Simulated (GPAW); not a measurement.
## BeSe: converging an optical spectrum

Numerical settings are varied one series at a time, to find where the response of BeSe stops changing and what that costs.

Method: DFT, PBE, plane-wave PAW (GPAW data sets), scalar-relativistic, RPA, optical limit, in GPAW 26.7.0.

The database entry behind the starting cell differs from later determinations by our own check (about 1.3 % short), so it need not match the best structure at ambient conditions.

## Step 1: The starting structure

Symmetry: F-43m, No. 216, cubic system. The conventional cell has a = 5.070 Å, b = 5.070 Å, c = 5.070 Å, α = 90.00°, β = 90.00°, γ = 90.00°. Se has 4 Be at 2.20 Å nearest. Be has 4 Se at 2.20 Å nearest. Farther neighbours and most contacts between anions are not listed.

## Step 2: Ground state

The self-consistent density comes first; it also tells whether there is a gap, which decides the occupations and the need for a Drude term.

Input file gs.py:

```python
from ase import Atoms
from ase.dft.bandgap import bandgap
from gpaw import GPAW, PW, FermiDirac

atoms = Atoms(['Se', 'Be'],
              cell=[[0.000000000000, 2.535000000000, 2.535000000000],
                    [2.535000000000, 0.000000000000, 2.535000000000],
                    [2.535000000000, 2.535000000000, 0.000000000000]],
              scaled_positions=[[0.750000000000, 0.750000000000, 0.750000000000],
                                [0.000000000000, 0.000000000000, 0.000000000000]],
              pbc=[True, True, True])
atoms.calc = GPAW(mode=PW(500), xc='PBE', kpts={'size': (8, 8, 8), 'gamma': True},
                  occupations=FermiDirac(0.05), maxiter=150, txt='gs.txt')
print('energy (eV)', atoms.get_potential_energy())
print('Fermi level (eV)', atoms.calc.get_fermi_level())
print('valence electrons', atoms.calc.get_number_of_electrons())
print('gap (eV)', bandgap(atoms.calc, output=None)[0])
print('direct gap (eV)', bandgap(atoms.calc, direct=True, output=None)[0])
atoms.calc.write('gs.gpw')
```

Started as:

```sh
OMP_NUM_THREADS=1 python gs.py
```

Numbers of over 12 decimals in the logs are rounded to 6 here.

The program printed:

```text
__  _  _
 | _ |_)|_||  |
 |__||  | ||/\| - 26.7.0

Versions:
  Python: 3.12.14
  ASE:    3.29.0
  Numpy:  2.5.5
  Scipy:  1.18.1
  Libxc:  7.0.0

Input parameters:
  mode=PW(ecut=500.0),
  kpts=MonkhorstPack(size=(8, 8, 8), gamma=True),
  maxiter=150,
  occupations=Occupations(name='fermi-dirac', width=0.05, fixmagmom=False),
  xc=XC(name='PBE')

Diagonalizing LCAO Hamiltonian
Converting LCAO to pw mode

[...]
|          6 |        10.407 |     0.000 |
|          7 |        10.407 |     0.000 |

Gap: 2.527 eV
Transition (v -> c):
  (s=0, k=0, n=3, [0.00, 0.00, 0.00]) -> (s=0, k=24, n=4, [0.50, 0.50, 0.00])
Direct/indirect transitions are different
Direct gap: 4.700 eV
Transition at: (s=0, k=0, n=3, [0.00, 0.00, 0.00])

--- standard output ---
energy (eV) -8.745145
Fermi level (eV) 6.703141
valence electrons 8.0
gap (eV) 2.527012
direct gap (eV) 4.700189
[key lines of the parts left out:]
Converged in 8 steps
Free energy:      -8.745145
dipole moment: (-1.237951, -1.237951, -1.237951)  # |e|*Ang
```

Elapsed: 3.2 s, on 1 thread of Arm Neoverse V2, shared host; peak memory 0.13 GiB.

There is a gap, 2.53 eV on this mesh (points off the mesh can give less), so no carriers' term is needed.

## Step 3: Bands for the response

At the fixed density, many empty bands are solved on the mesh of the response, since the spectrum sums over them.

Input file nscf.py:

```python
from ase.dft.bandgap import bandgap
from gpaw import GPAW, FermiDirac

calc = GPAW('gs.gpw').fixed_density(kpts={'size': (12, 12, 12), 'gamma': True}, nbands=38, convergence={'bands': 32},
                                    occupations=FermiDirac(0.001), txt='nscf.txt')
print('gap (eV)', bandgap(calc, output=None)[0])
print('direct gap (eV)', bandgap(calc, direct=True, output=None)[0])
print('top band over the Fermi level (eV)', min(calc.get_eigenvalues(kpt=k)[31] for k in range(len(calc.get_ibz_k_points()))) - calc.get_fermi_level())
calc.write('full.gpw', mode='all')
```

Started as:

```sh
OMP_NUM_THREADS=1 python nscf.py
```

The program printed:

```text
Diagonalizing LCAO Hamiltonian
Converting LCAO to pw mode
convergence criteria:
- Maximum integral of absolute [eigenst]ate change: 4e-08 eV^2 / valence electron
maximum number of iterations: 150

SCF iterations
|iter     |      energy | eigst |  dens |
|iter:   1||             | +3.82 |       |
|iter:   2||             | +2.29 |       |
|iter:   3||             | +0.79 |       |
[...]
|iter:  15||             | -6.86 |       |
|iter:  16||             | -7.25 |       |
|iter:  17||             | -7.82c|       |
SCF steps: 17
  __  _  _
 | _ |_)|_||  |
 |__||  | ||/\| - 26.7.0

Versions:
  Python: 3.12.14
  ASE:    3.29.0
  Numpy:  2.5.5
  Scipy:  1.18.1
  Libxc:  7.0.0

Input parameters:
  mode=PW(ecut=500.0),
  convergence={'bands': 32},
  gpts=array([20, 20, 20]),
  kpts=MonkhorstPack(size=(12, 12, 12), gamma=True),
  maxiter=150,
  nbands=38,
  occupations=Occupations(name='fermi-dirac', width=0.001, fixmagmom=False),
  parallel={},
  xc=XC(name='PBE')

--- standard output ---
gap (eV) 2.527012
direct gap (eV) 4.700189
top band over the Fermi level (eV) 40.904401
```

Wall time 43 s (1 thread); peak memory 0.18 GiB.

## Step 4: Dielectric function, RPA

Transitions between filled and empty bands, summed over the zone, give the optical response, so mesh, band count and broadening shape it.

The induced potential is part of this response.

Input file df.py:

```python
from gpaw.response.df import DielectricFunction

df = DielectricFunction('full.gpw', frequencies={'type': 'nonlinear', 'domega0': 0.03, 'omega2': 8},
                        ecut=60,
                        eta=0.15,
                        nbands=32,
                        txt='df.txt')
for direction in ['x']:
    df.get_dielectric_function(xc='RPA', direction=direction, filename=f'df_{direction}.csv')
```

Started as:

```sh
OMP_NUM_THREADS=1 python df.py
```

The program printed:

```text
Using integrator: PointIntegrator
NonLinearFrequencyDescriptor(from 0.000 to 62.602 eV, 493 points)
Nonperiodic BCs:  [False False False]
Using integrator: PointIntegrator
NonLinearFrequencyDescriptor(from 0.000 to 62.602 eV, 493 points)
Nonperiodic BCs:  [False False False]

Calculating chi0 body with:
    Ground state adapter containing:
    Number of spins: 1
    Number of kpoints: 1728
    Number of irreducible kpoints: 72
    Number of completely occupied states: 4
    Number of partially occupied states: 4

    Linear response parametrization:
    q_c: [0.0, 0.0, 0.0]
[...]
Calculating chi0 optical extensions with:
    Ground state adapter containing:
    Number of spins: 1
    Number of kpoints: 1728
    Number of irreducible kpoints: 72
    Number of completely occupied states: 4
    Number of partially occupied states: 4

    Linear response parametrization:
    Number of frequency points: 493
    Planewave cutoff: 60.0
    Number of bands: 32
    Number of planewaves: 27
    Broadening (eta): 0.15
Integrating chi0 head and wings.

Symmetries of q_c:
    Direct symmetries (Uq -> q): 24
    Indirect symmetries (TUq -> q): 24
In total 48 allowed symmetries.

72 groups of equivalent kpoints. 95.833333% reduction.

Integral kind: spectral function wings
```

Run time: 3.8 s. Hardware: 1 thread; peak memory 0.19 GiB.

Values under the direct gap are tails of Lorentzian lines. Table of Im ε, E ∥ x by photon energy; read off at these points:

photon energy (eV), Im ε, E ∥ x and a bar:
```
     0.00        0.0 
     0.50        0.0 
     1.00        0.0 
     1.50        0.0 
     2.00        0.1 
     2.50        0.1 
     3.00        0.2 
     3.50        0.2 
     4.00        0.4 #
     4.50        0.9 ##
     5.00        3.6 ######
     5.50        7.9 ##############
     6.00       13.8 #########################
     6.28       16.7 ##############################
     6.50       13.4 ########################
     7.00       12.9 #######################
     7.50        8.2 ###############
     8.00        6.4 ############
     8.50        5.1 #########
     9.00        5.3 ##########
     9.50        4.5 ########
    10.00        2.3 ####
    10.50        1.7 ###
    11.00        2.6 #####
    11.50        2.2 ####
    12.00        1.7 ###
    12.50        1.3 ##
    13.00        1.5 ###
    13.50        1.2 ##
    14.00        0.9 ##
    14.50        1.0 ##
```

The Im ε, E ∥ x has its highest peak at 6.28 eV. 

## Step 5: K-mesh of the sum at mesh points

A plain sum over mesh points converges slowly, because sharp features of the joint density of states are sampled at few places.

Changes to df.py since step 4:

```diff
@@ -5,3 +5,3 @@
                         eta=0.15,
-                        nbands=32,
+                        nbands=22,
                         txt='df.txt')
```

Each run of this series follows a band step on its own mesh, and only the first axis is run.

```tsv
k-mesh of the sum at mesh points	electronic dielectric constant ε∞, mean over x, y and z (by symmetry where fewer were run)	against the last (%)	curve against the last (%)	time	memory (GiB)
5×5×5	6.265	+10.46	48.2	4.6 s	0.18
6×6×6	5.931	+4.56	34.7	6.5 s	0.18
8×8×8	5.716	+0.78	24.9	9.7 s	0.18
12×12×12	5.672	+0.00	0.0	47 s	0.19
```

The curve's departure is the area between Im ε of a run and of the last, over the area under the last, as far as both reach. Times are for 1 thread of Arm Neoverse V2, shared host, the bands' step included.

The Im ε has structure finer than the step of the table below, so its rows give means over 0.5 eV, whole bins alone (the curve runs from 0 to 15.0 eV). Peaks (eV: height): 5×5×5 5.51: 14.2, 6.33: 32.6, 7.15: 12.0, 10.52: 6.96; 8×8×8 6.28: 19.3, 7.15: 10.7, 7.85: 10.5; 12×12×12 6.28: 16.7.

The runs together. Im ε against photon energy; means over each step:

```tsv
photon energy (eV)	5×5×5	8×8×8	12×12×12
0.5	0.0191	0.0155	0.0150
1.0	0.0399	0.0322	0.0313
1.5	0.0645	0.0517	0.0501
2.0	0.0961	0.0762	0.0736
2.5	0.140	0.110	0.105
3.0	0.209	0.160	0.152
3.5	0.333	0.245	0.231
4.0	0.621	0.427	0.389
4.5	2.11	1.18	0.972
5.0	7.75	4.25	3.59
5.5	12.8	9.34	8.04
6.0	16.1	13.9	13.6
6.5	19.7	12.5	13.9
7.0	8.53	8.84	12.6
7.5	5.05	8.35	9.07
8.0	2.49	9.89	6.50
8.5	2.59	8.82	5.13
9.0	3.61	3.95	5.38
9.5	4.44	2.29	4.49
10.0	4.56	1.82	2.43
10.5	6.11	2.02	1.79
11.0	3.23	2.69	2.41
11.5	1.91	2.18	2.20
12.0	2.04	2.43	1.74
12.5	0.827	1.41	1.34
13.0	0.754	1.16	1.44
13.5	0.466	1.07	1.17
14.0	0.745	1.17	0.934
14.5	1.19	0.713	0.995
```

From 8×8×8 on, the result stays within 1 % of the last run, at 21 % of its time. The curve still moves by 25 % between the last two runs.

## Step 6: Number of bands

Each empty band adds transitions at higher energy and a little to the static response.

Changes to df.py since step 5:

```diff
@@ -5,3 +5,3 @@
                         eta=0.15,
-                        nbands=22,
+                        nbands=6,
                         txt='df.txt')
```

The other runs of the series differ from it in this setting alone.

```tsv
number of bands	electronic dielectric constant ε∞, mean over x, y and z (by symmetry where fewer were run)	against the last (%)	time	memory (GiB)
6 bands	5.014	-11.60	45 s	0.18
8 bands	5.556	-2.03	45 s	0.18
12 bands	5.634	-0.66	45 s	0.18
21 bands	5.662	-0.17	46 s	0.18
32 bands	5.672	+0.00	47 s	0.19
```

Times are for 1 thread of Arm Neoverse V2, shared host, the bands' step included.

The runs together. The Im ε by photon energy; read off at these points:

```tsv
photon energy (eV)	6 bands	12 bands	32 bands
0.0	0	0	0
0.2	0.00554	0.00586	0.00594
0.4	0.0111	0.0118	0.0119
0.6	0.0169	0.0179	0.0181
0.8	0.0228	0.0242	0.0245
1.0	0.0291	0.0308	0.0312
1.2	0.0357	0.0378	0.0382
1.4	0.0429	0.0453	0.0459
1.6	0.0506	0.0534	0.0541
1.8	0.0591	0.0624	0.0632
2.0	0.0686	0.0723	0.0733
2.2	0.0794	0.0835	0.0847
2.4	0.0916	0.0963	0.0976
2.6	0.106	0.111	0.113
2.8	0.122	0.128	0.130
3.0	0.142	0.149	0.151
3.2	0.167	0.174	0.177
3.4	0.197	0.206	0.209
3.6	0.236	0.246	0.249
3.8	0.287	0.299	0.303
4.0	0.359	0.374	0.379
4.2	0.468	0.486	0.493
```

From 12 bands on, the result stays within 1 % of the last run, at 97 % of its time.

## Step 7: Local-field cutoff

This series holds local fields. The dielectric matrix grows with this cutoff, and its cost grows faster.

Input file df.py:

```python
from gpaw.response.df import DielectricFunction

df = DielectricFunction('full.gpw', frequencies={'type': 'nonlinear', 'domega0': 0.03, 'omega2': 8},
                        ecut=10,
                        eta=0.15,
                        nbands=32,
                        txt='df.txt')
for direction in ['x']:
    df.get_dielectric_function(xc='RPA', direction=direction, filename=f'df_{direction}.csv')
```

The other runs of the series differ from it in this setting alone.

```tsv
local-field cutoff	electronic dielectric constant ε∞, mean over x, y and z (by symmetry where fewer were run)	against the last (%)	main peak (eV)	curve against the last (%)	time	memory (GiB)
10 eV	6.441	+15.91	6.25	21.7	47 s	0.17
20 eV	5.834	+4.99	6.28	7.9	46 s	0.17
40 eV	5.734	+3.19	6.27	7.0	46 s	0.18
60 eV	5.672	+2.06	6.30	4.2	47 s	0.19
100 eV	5.562	+0.09	6.31	0.2	47 s	0.26
150 eV	5.557	+0.00	6.31	0.0	51 s	0.59
```

Times are for 1 thread of Arm Neoverse V2, shared host, the bands' step included.

The runs together. The Im ε by photon energy; read off at these points:

```tsv
photon energy (eV)	10 eV	60 eV	150 eV
0.00	0	0	0
0.50	0.0184	0.0150	0.0143
1.00	0.0383	0.0312	0.0297
1.50	0.0614	0.0499	0.0476
2.00	0.0904	0.0733	0.0698
2.50	0.130	0.105	0.0996
3.00	0.188	0.151	0.143
3.50	0.284	0.228	0.215
4.00	0.476	0.379	0.355
4.50	1.07	0.862	0.796
5.00	4.54	3.59	3.27
5.50	10.5	7.92	7.22
6.00	18.6	13.8	12.6
6.23	20.8	16.4	15.4
6.28	20.7	16.7	15.8
6.33	20.1	16.6	15.9
6.50	15.9	13.4	13.1
7.00	15.9	12.9	12.7
7.50	9.18	8.23	8.42
8.00	6.71	6.44	6.63
8.50	5.79	5.11	5.15
9.00	5.44	5.29	5.38
9.50	3.95	4.52	4.77
10.00	2.05	2.32	2.42
10.50	1.75	1.66	1.71
11.00	2.62	2.59	2.64
11.50	2.17	2.19	2.25
12.00	1.42	1.68	1.75
12.50	1.29	1.30	1.33
13.00	1.37	1.50	1.55
13.50	1.000	1.17	1.21
14.00	0.828	0.905	0.936
14.50	0.902	0.980	1.01
```

From 100 eV on, the result stays within 1 % of the last run, at 94 % of its time. The whole curve is within 5 % from 60 eV on. The first run holds no local fields at all, since the cutoff lies under the shortest reciprocal vector.

## Step 8: Summary of results

* k-mesh of the sum at mesh points: 8×8×8 (5.716, 9.7 s)
* number of bands: 12 bands (5.634, 45 s)
* local-field cutoff: 100 eV (5.562, 47 s)

Settings that hold the static response within 1 %: local-field cutoff: 100 eV; number of bands: 12 bands; k-mesh of the sum at mesh points: 8×8×8. The static response is most sensitive to the local-field cutoff, where the cheapest run is off by 15.9 %. For the whole curve within 5 %: local-field cutoff: 60 eV. Converging each setting alone doesn't prove that they hold together. Convergence concerns the numerics only. Excitons and phonon-assisted transitions are missing; PBE gaps are as a rule too small, which pulls the onset down and ε∞ up. The sum runs over mesh points, so small or evenly spaced maxima can still be ripples of the mesh.

[Machine, clock and banner lines and Python warnings are left out of the logs.]

[Logs are printed without paths, hosts, clocks, repeated set-up lines and the standing remarks that a program may print on its own settings, such as how far it seeks lower states.]

[Hosts, paths, dates, database ids (printed as entryN), source tags and the programs' standing remarks are cut or masked in the printed files.]
